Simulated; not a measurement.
# MgO (Fm-3m): Cl_O, q = −1

How does the lattice of MgO (Fm-3m) respond to Cl_O at charge −1, and which states lie at the filling edge? The model is a cell of 54 host atoms with 1 O taken out and 1 Cl put in.

Main program and level: unnamed code; plane-wave PAW DFT, r2SCAN; relaxation and single points of a defect supercell at fixed charge in a uniform background.

### Step 1. The structure

The cell holds 54 atoms: 27 Mg, 26 O and 1 Cl. Its edges and angles: a = 8.925 Å, b = 8.925 Å, c = 8.925 Å, α = 60.0°, β = 60.0°, γ = 60.0°. It derives from MgO (space group Fm-3m). Nearest the centre at fractional (0.500, 0.500, 0.500): Cl28 at 0.00 Å, Mg51 at 2.10 Å, Mg47 at 2.10 Å, Mg35 at 2.10 Å, Mg45 at 2.10 Å, Mg29 at 2.10 Å, Mg33 at 2.10 Å, O30 at 2.98 Å. The cell carries charge −1.

As a file:

```xyz
54
Lattice="0.0000 6.3112 6.3112 6.3112 0.0000 6.3112 6.3112 6.3112 0.0000" Properties=species:S:1:pos:R:3 pbc="T T T"
Mg    0.0000    0.0000    0.0000
O     2.1037    2.1037    2.1037
Mg    2.1037    2.1037    0.0000
O     4.2075    4.2075    2.1037
Mg    4.2075    4.2075    0.0000
O     6.3112    6.3112    2.1037
Mg    2.1037    0.0000    2.1037
O     4.2075    2.1037    4.2075
Mg    4.2075    2.1037    2.1037
O     6.3112    4.2075    4.2075
Mg    6.3112    4.2075    2.1037
O     8.4150    6.3112    4.2075
Mg    4.2075    0.0000    4.2075
O     6.3112    2.1037    6.3112
Mg    6.3112    2.1037    4.2075
O     8.4150    4.2075    6.3112
Mg    8.4150    4.2075    4.2075
O    10.5187    6.3112    6.3112
Mg    0.0000    2.1037    2.1037
O     2.1037    4.2075    4.2075
Mg    2.1037    4.2075    2.1037
O     4.2075    6.3112    4.2075
Mg    4.2075    6.3112    2.1037
O     6.3112    8.4150    4.2075
Mg    2.1037    2.1037    4.2075
O     4.2075    4.2075    6.3112
Mg    4.2075    4.2075    4.2075
Cl    6.3112    6.3112    6.3112
Mg    6.3112    6.3112    4.2075
O     8.4150    8.4150    6.3112
Mg    4.2075    2.1037    6.3112
O     6.3112    4.2075    8.4150
Mg    6.3112    4.2075    6.3112
O     8.4150    6.3112    8.4150
Mg    8.4150    6.3112    6.3112
O    10.5187    8.4150    8.4150
Mg    0.0000    4.2075    4.2075
O     2.1037    6.3112    6.3112
Mg    2.1037    6.3112    4.2075
O     4.2075    8.4150    6.3112
Mg    4.2075    8.4150    4.2075
O     6.3112   10.5187    6.3112
Mg    2.1037    4.2075    6.3112
O     4.2075    6.3112    8.4150
Mg    4.2075    6.3112    6.3112
O     6.3112    8.4150    8.4150
Mg    6.3112    8.4150    6.3112
O     8.4150   10.5187    8.4150
Mg    4.2075    4.2075    8.4150
O     6.3112    6.3112   10.5187
Mg    6.3112    6.3112    8.4150
O     8.4150    8.4150   10.5187
Mg    8.4150    8.4150    8.4150
O    10.5187   10.5187   10.5187
```

Screening for the image-charge correction: ε∞ = 3.24, ε0 = 10.37, from a response run on this crystal (DFPT, PBEsol) at that run's own cell.

The cell's shortest repeat is 8.9 Å.

### Step 2. Geometry, r2SCAN

Random displacements of about 0.05 Å break the site symmetry at the start, so that the relaxation can reach a distorted minimum if there is one. Forces are taken at one point at (¼, ¼, ¼). The cell holds 1 electron more than the neutral one, with a uniform background that keeps it neutral on the whole.

The input, qm1.relax/input.yaml:

```yaml
crystal:
  lattice:
    - [0.0, 2.10374764, 2.10374764]
    - [2.10374764, 0.0, 2.10374764]
    - [2.10374764, 2.10374764, 0.0]
  atoms:
    - { symbol: Mg, position: [0.0, 0.0, 0.0] }
    - { symbol: O, position: [0.5, 0.5, 0.5] }
  supercell: [3, 3, 3]
  defects: [{ substitution: { at: 27, symbol: Cl } }]
total_charge: -1
basis:
  ecutwfc: 500
  xc_grid: 2
hamiltonian:
  xc: r2scan
  pseudopotentials: { kind: paw, paw: { folder: soft_1 } }
kpoints:
  mp_grid: { grid: [1, 1, 1], shift: [0.25, 0.25, 0.25] }
scf:
  occupations: { method: fixed }
  max_iter: 100
output:
  forces: true
  charged_corrections: { epsilon: 3.24, static_epsilon: 10.37 }
relax:
  f_tol: 0.02
  max_steps: 80
  random_displacement: { amplitude: 0.05, seed: 5625 }
checkpoint:
  write: "../qm1.relax.run"
  compress: false
  write_wavefunctions: true
  write_every: 100000
```

Started as:

```bash
$ dft run input.yaml --threads 4 --pin off --max-ram 7536MiB --backend cpu --events-out ev --progress --plain --runs-dir out
```

Numbers of over 12 decimals in the logs are rounded to 6 here.

What it wrote:

```text
[... repeated set-up lines and file paths are left out, and long positions are rounded to six places ...]
Engine: dft, aarch64-unknown-linux-gnu
Pseudopotentials: kind: paw
Pseudopotential: Mg, paw, valence charge 10, recommended cutoff 500 eV (meta_gga), soft_1/Mg.paw
Pseudopotential: O, paw, valence charge 6, recommended cutoff 500 eV (meta_gga), soft_1/O.paw
Pseudopotential: Cl, paw, valence charge 7, recommended cutoff 500 eV (meta_gga), soft_1/Cl.paw
Functional definition: r2SCAN
  parameter k0 = 0.174
  parameter k1 = 0.065
  parameter a1 = 4.9479
  exchange = r2scan_x(k0 = k0, k1 = k1, a1 = a1)
  correlation = r2scan_c
Crystal: 54 atoms, lattice volume = 502.776 Å³
Basis set: ecut = 500 eV, 12675 PW (Γ), exchange–correlation on 144×144×144 points (8 copies of the dense FFT grid, shifted against one another)
Bands: 271, of which v1, the nominal top of the filled ones, is band 217 counted from 1 (216 counted from 0)
Symmetry: 1 space group operations
k-points: 1
Non-local potential: Mg, projectors of the file, l = 0: 3, l = 1: 2, l = 2: 1
Non-local potential: O, projectors of the file, l = 0: 2, l = 1: 2, l = 2: 1
Non-local potential: Cl, projectors of the file, l = 0: 2, l = 1: 2, l = 2: 1
PAW form: soft (Blöchl's): semilocal exchange-correlation on the pseudo side does not see the compensation charge
PAW frozen core: Mg, regenerated for the run's functional (the file was generated under x = pbe(κ = 0.804, μ = 0.219515), c = pbe(β = 0.066725))
PAW frozen core: O, regenerated for the run's functional (the file was generated under x = pbe(κ = 0.804, μ = 0.219515), c = pbe(β = 0.066725))
PAW frozen core: Cl, regenerated for the run's functional (the file was generated under x = pbe(κ = 0.804, μ = 0.219515), c = pbe(β = 0.066725))
PAW one-centre angular grid: Mg, 302 points (default); XC on 224 Gauss nodes
PAW one-centre angular grid: O, 302 points (default); XC on 160 Gauss nodes
PAW one-centre angular grid: Cl, 302 points (default); XC on 160 Gauss nodes
Initial density: superposition of atomic densities (chi_scale 0.1, normalization cell, long waves kept (reshape's long-wave potential 0.06 eV rms))
Initial wavefunctions: pseudopotential atomic-orbital guess
Functional: x = r2scan, c = r2scan; τ floored in thin density (d = 2e-4 eV/Å³)
SCF iter   1: F=—  HF=-67934.920889 eV  |F-HF|=—  |Δ(HF+E_count)|=         —  Δρ=7.32e-2  dr2=1.62e1  dr2_τ=1.94e0  ethr=3.10e-3  ⟨swp⟩=6.0  Hψ=790  notcnv=0  defer=50
preconditioner: auto → Resta (q_TF=auto, 2.662 Å⁻¹)  ε∞=3.1  [insulator: Δε(μ)=1.766 eV  Ē_g=17.027 eV  n_scr=168 (ndim 8)  ℏωp=24.5 eV  f_vac=0.000  ε∞_Penn≈3.1]
SCF iter   2: F=—  HF=-67941.350527 eV  |F-HF|=—  |Δ(HF+E_count)|=    6.43e0  Δρ=3.76e-2  dr2=4.79e0  dr2_τ=2.29e-1  ethr=3.10e-3  ⟨swp⟩=4.0  Hψ=490  notcnv=0  defer=51
SCF iter   3: F=—  HF=-67944.346736 eV  |F-HF|=—  |Δ(HF+E_count)|=    3.00e0  Δρ=9.00e-3  dr2=2.25e-1  dr2_τ=2.79e-2  ethr=1.10e-3  ⟨swp⟩=5.0  Hψ=422  notcnv=0  defer=51
SCF iter   4: F=—  HF=-67944.508638 eV  |F-HF|=—  |Δ(HF+E_count)|=   1.62e-1  Δρ=3.17e-3  dr2=4.15e-2  dr2_τ=5.18e-3  ethr=5.18e-5  ⟨swp⟩=3.0  Hψ=411  notcnv=0  defer=51
SCF iter   5: F=—  HF=-67944.505031 eV  |F-HF|=—  |Δ(HF+E_count)|=   3.61e-3  Δρ=7.75e-4  dr2=1.84e-3  dr2_τ=1.90e-4  ethr=9.56e-6  ⟨swp⟩=3.0  Hψ=333  notcnv=0  defer=52
SCF iter   6: F=—  HF=-67944.507657 eV  |F-HF|=—  |Δ(HF+E_count)|=   2.63e-3  Δρ=2.37e-4  dr2=1.93e-4  dr2_τ=2.42e-5  ethr=4.24e-7  ⟨swp⟩=3.0  Hψ=384  notcnv=0  defer=52
SCF iter   7: F=—  HF=-67944.507708 eV  |F-HF|=—  |Δ(HF+E_count)|=   5.02e-5  Δρ=7.19e-5  dr2=1.55e-5  dr2_τ=2.33e-6  ethr=4.44e-8  ⟨swp⟩=2.0  Hψ=331  notcnv=0  defer=52
SCF iter   8: F=-67944.507717 eV  HF=-67944.507716 eV  |F-HF|=5.73e-7  |Δ(HF+E_count)|=   8.40e-6  Δρ=1.35e-5  dr2=6.37e-7  dr2_τ=1.01e-7  ethr=2.30e-9  ⟨swp⟩=4.0  Hψ=818  notcnv=0
SCF 1 converged in 8 iterations: F = -67944.507717 eV  dr2 = 6.37e-7
  greatest PAW one-centre occupation: 1.000 electrons in one spin orbital (limit 2), on the Mg atom at site 8 (counted from 0), in its partial waves of l = 0
relax step   1: F+E_penalty+E_count = -67944.50771659 eV  Δ(F+E_penalty+E_count) = +0.000e0 eV  max|allowed force component| = 6.360e0 eV/Å  Δτ_max = 0.0000 Å  (8 SCF iters, dr2 threshold 1.00e-5 eV, accepted)
[... the SCF cycles and remarks between the steps are left out from here to the last step ...]
relax step   2: F+E_penalty+E_count = -67948.17162484 eV  Δ(F+E_penalty+E_count) = -3.664e0 eV  max|allowed force component| = 1.795e0 eV/Å  Δτ_max = 0.1815 Å  (6 SCF iters, dr2 threshold 1.00e-4 eV, accepted)
relax step   3: F+E_penalty+E_count = -67948.82346178 eV  Δ(F+E_penalty+E_count) = -6.518e-1 eV  max|allowed force component| = 5.766e-2 eV/Å  Δτ_max = 0.0885 Å  (6 SCF iters, dr2 threshold 1.00e-4 eV, accepted)
relax step   4: F+E_penalty+E_count = -67948.82346258 eV  Δ(F+E_penalty+E_count) = -7.972e-7 eV  max|allowed force component| = 5.797e-2 eV/Å  Δτ_max = 0.0000 Å  (3 SCF iters, accepted)
SCF iter   1: F=—  HF=-67948.823588 eV  |F-HF|=—  |Δ(HF+E_count)|=         —  Δρ=4.39e-4  dr2=4.95e-4  dr2_τ=3.07e-3  ethr=1.55e-6  ⟨swp⟩=5.0  Hψ=488  notcnv=0  defer=51
SCF iter   2: F=—  HF=-67948.823827 eV  |F-HF|=—  |Δ(HF+E_count)|=   2.39e-4  Δρ=2.41e-4  dr2=1.53e-4  dr2_τ=1.29e-5  ethr=1.14e-7  ⟨swp⟩=2.0  Hψ=399  notcnv=0  defer=51
SCF iter   3: F=—  HF=-67948.823899 eV  |F-HF|=—  |Δ(HF+E_count)|=   7.14e-5  Δρ=3.55e-5  dr2=2.83e-6  dr2_τ=9.02e-7  ethr=3.52e-8  ⟨swp⟩=2.0  Hψ=443  notcnv=0  defer=47
SCF iter   4: F=—  HF=-67948.824463 eV  |F-HF|=—  |Δ(HF+E_count)|=   5.65e-4  Δρ=1.68e-5  dr2=5.52e-7  dr2_τ=5.60e-8  ethr=6.52e-10  ⟨swp⟩=2.0  Hψ=333  notcnv=0  defer=45
SCF iter   5: F=—  HF=-67948.824464 eV  |F-HF|=—  |Δ(HF+E_count)|=   4.48e-7  Δρ=7.63e-6  dr2=2.06e-7  dr2_τ=3.01e-8  ethr=1.27e-10  ⟨swp⟩=2.0  Hψ=341  notcnv=0  defer=45
SCF iter   6: F=-67948.824464 eV  HF=-67948.824464 eV  |F-HF|=3.36e-9  |Δ(HF+E_count)|=   4.73e-8  Δρ=1.19e-6  dr2=3.46e-9  dr2_τ=4.53e-10  ethr=2.30e-11  ⟨swp⟩=4.0  Hψ=786  notcnv=0
SCF 5 converged in 6 iterations: F = -67948.824464 eV  dr2 = 3.46e-9
relax step   5: F+E_penalty+E_count = -67948.82446385 eV  Δ(F+E_penalty+E_count) = -1.001e-3 eV  max|allowed force component| = 7.483e-3 eV/Å  Δτ_max = 0.0041 Å  (6 SCF iters, accepted)
NSCF: frozen V_eff on 1 k-points
the band table was solved once a step of the walk had ended and its energy, with any forces and stress, was formed, with the checks that follow a solve (1133 applications of the Hamiltonian). They found nothing against the state; [...]
iter 1 solved again at ethr=1.00e-12 eV; its pass at ethr=3.10e-3 eV (dr2=3.53e-9 eV) is discarded
SCF iter   1: F=—  HF=-67948.824464 eV  |F-HF|=—  |Δ(HF+E_count)|=         —  Δρ=1.19e-6  dr2=3.45e-9  dr2_τ=4.53e-10  ethr=1.00e-12  ⟨swp⟩=3.0  Hψ=970  notcnv=0
SCF iter   2: F=-67948.824464 eV  HF=-67948.824464 eV  |F-HF|=1.21e-9  |Δ(HF+E_count)|=   2.91e-9  Δρ=6.34e-7  dr2=9.66e-10  dr2_τ=1.08e-10  ethr=1.00e-12  ⟨swp⟩=2.0  Hψ=492  notcnv=0
SCF 6 converged in 2 iterations: F = -67948.824464 eV  dr2 = 9.66e-10
NSCF: frozen V_eff on 1 k-points
the band table was solved once a step of the walk had ended and its energy, with any forces and stress, was formed, with the checks that follow a solve (805 applications of the Hamiltonian). They found nothing against the state; [...]
SCF converged after 2 iterations
Free energy (F): -67948.824464 eV
Harris-Foulkes:  -67948.824464 eV  (|F-HF|=1.21e-9)
Internal energy: -67948.824464 eV  (E = F + TS)
E sigma→0 (E₀):  -67948.824464 eV
Fermi energy:    14.102858 eV
--- Per-component energies (eV) ---
  E_band       = -8315.944900
  E_kinetic    = 6630.241125
  E_local      = -45631.778200  (includes V_loc(G=0)·N_el)
  E_nonlocal   = 6646.290063
  E_hartree    = 15210.256845
  E_xc         = -2717.649689
  E_vxc        = -3893.342593  (∫ρ·V_xc dr)
  E_paw        = -13168.317038  (= ΣΔE_a)
  E_vpaw       = -2734.012151  (= ΣTr[D̂ρ^β])
  E_aug_tail   = 0.006951  (compensation charges beyond the density's cutoff)
  E_vtau       = 246.136292  (kinetic-family band-sum trace: ∫τ·v_τ [+ j·A + Jᵃ·Aᵃ] dr)
  E_ewald      = -34916.200028
  E_core_change = -1.674494  (= ΣΔE_core)
  E_smearing   = -0.000000  (= −TS)
  E_closure    = -0.000000  (closes the sum)
  E_deformation_potential = -18.578833  (in the stress; not in F)
  Σ components = -67948.824464   (vs F -67948.824464, Δ=0.00e0)
--- Forces (eV/Å), atoms counted from 1 ---
  atom   1  Mg    -0.00032567     0.00014380     0.00317279
  atom   2  O      0.00033573     0.00061504     0.00145878
  [... 9 atoms left out ...]
  atom  12  O      0.00169598     0.00031181    -0.00112708
  [... 15 atoms left out ...]
  atom  28  Cl     0.00023024    -0.00048989     0.00168876
  atom  29  Mg    -0.00190585     0.00111079    -0.00654419
  atom  30  O      0.00096171     0.00174647     0.00067926
  [... 1 atom left out ...]
  atom  32  O      0.00003576    -0.00138281     0.00312234
  atom  33  Mg     0.00126436    -0.00555336    -0.00152131
  [... 1 atom left out ...]
  atom  35  Mg     0.00421112    -0.00064721     0.00130285
  [... 9 atoms left out ...]
  atom  45  Mg    -0.00714318     0.00310052    -0.00155278
  [... 1 atom left out ...]
  atom  47  Mg    -0.00185374     0.00508253    -0.00231091
  [... 3 atoms left out ...]
  atom  51  Mg     0.00207688     0.00070188     0.00633370
  [... 3 atoms left out ...]
  max |Σ_I F_I| component: 2.95e-2 eV/Å
--- Charged-cell corrections in eV (Makov–Payne, q = -1.000 e, ε = 10.370) ---
  F (periodic)     = -67948.824464  (uncorrected; the corrections below are reported, never added to it)
  E_corr1          = +0.252188  (monopole, q²α_M/2εL)
  F Makov-Payne    = -67948.572276  (F + E_corr1; no measured alignment; for a localised charge, not one spread in a band: unchecked)
  no potential alignment in this run, which stands beside a crystal: run the host's input off dft write-host-input, and read the two finished runs by dft place-levels (neither reads a slab, a wire or a sheet, whose cell leaves a vacuum)
--- Band table (eV) ---
  k-point 0: bands = ["-67.2352", "-67.2344", "-67.2343", "-67.2342", [... 263 left out ...] "21.3894", "21.4663", "21.5426", "21.7092"]
--- Relaxed structure (5 steps of the walk, 5 accepted, 0 SCFs on fresh bases) ---
  F+E_penalty+E_count = -67948.82446385 eV   max|allowed force component| = 7.483e-3 eV/Å
  atoms:
    - { symbol: Mg, position: [0.000422, -0.000296, 0.000191] }
    - { symbol: O, position: [0.166856, 0.166110, 0.166584] }
    [... 9 atoms left out ...]
    - { symbol: O, position: [0.167669, 0.499705, 0.832967] }
    [... 15 atoms left out ...]
    - { symbol: Cl, position: [0.500430, 0.499696, 0.500204] }
    - { symbol: Mg, position: [0.317149, 0.316427, 0.683464] }
    - { symbol: O, position: [0.500477, 0.499764, 0.832841] }
    [... 1 atom left out ...]
    - { symbol: O, position: [0.500449, 0.832472, 0.167395] }
    - { symbol: Mg, position: [0.317186, 0.682993, 0.316869] }
    [... 1 atom left out ...]
    - { symbol: Mg, position: [0.317145, 0.683011, 0.683472] }
    [... 9 atoms left out ...]
    - { symbol: Mg, position: [0.683701, 0.316464, 0.316859] }
    [... 1 atom left out ...]
    - { symbol: Mg, position: [0.683746, 0.316461, 0.683443] }
    [... 3 atoms left out ...]
    - { symbol: Mg, position: [0.683721, 0.682980, 0.316876] }
    [... 3 atoms left out ...]
```

It took 56 s on 4 threads of Arm Neoverse V2, shared host; peak memory 1.5 GiB.

Step by step:

| step | energy less that of the first step (eV) | largest force component (eV/Å) |
| --- | --- | --- |
| 1 | 0.0000 | 6.3597 |
| 2 | -3.6639 | 1.7955 |
| 3 | -4.3157 | 0.0577 |
| 4 | -4.3157 | 0.0580 |
| 5 | -4.3167 | 0.0075 |

The atoms that moved most (Å, from the sites as typed, ahead of the random displacement, the mean shift of all atoms taken out):

| atom | dx | dy | dz | length |
| --- | --- | --- | --- | --- |
| Mg35 | 0.210 | 0.000 | 0.000 | 0.210 |
| Mg29 | 0.000 | 0.000 | -0.210 | 0.210 |
| Mg47 | 0.000 | 0.210 | 0.000 | 0.210 |
| Mg33 | 0.000 | -0.210 | 0.000 | 0.210 |
| Mg45 | -0.210 | 0.000 | 0.000 | 0.210 |
| Mg51 | 0.000 | 0.000 | 0.210 | 0.210 |
| O18 | 0.045 | 0.000 | 0.000 | 0.045 |
| O6 | 0.000 | 0.000 | -0.045 | 0.045 |

The largest force component ends at 0.0075 eV/Å, within the tolerance of 0.02 eV/Å. The energy fell by 4.32 eV, counted from the randomly displaced start.

Neighbours of Cl28 at the end:

| atom | distance (Å) |
| --- | --- |
| Mg29 | 2.313 |
| Mg47 | 2.313 |
| Mg51 | 2.314 |
| Mg45 | 2.314 |
| Mg33 | 2.314 |
| Mg35 | 2.314 |
| O22 | 2.969 |
| O10 | 2.969 |
| O30 | 2.969 |
| O34 | 2.970 |
| O46 | 2.970 |
| O26 | 2.970 |
| O24 | 2.970 |
| O12 | 2.970 |
| O40 | 2.970 |
| O16 | 2.970 |

(Part 1 of 2 ends here.)

[Logs are printed without paths, hosts, clocks, repeated set-up lines and the standing remarks that a program may print on its own settings, such as how far it seeks lower states.]

[Hosts, paths, dates, database ids (printed as entryN), source tags and the programs' standing remarks are cut or masked in the printed files.]

[A defect's name tells the site on which it was built; relaxed atoms can leave that site.]

[For some hosts the program warned that the k-mesh of the response run may be too coarse for force constants and the static dielectric constant; such warnings are not shown here.]
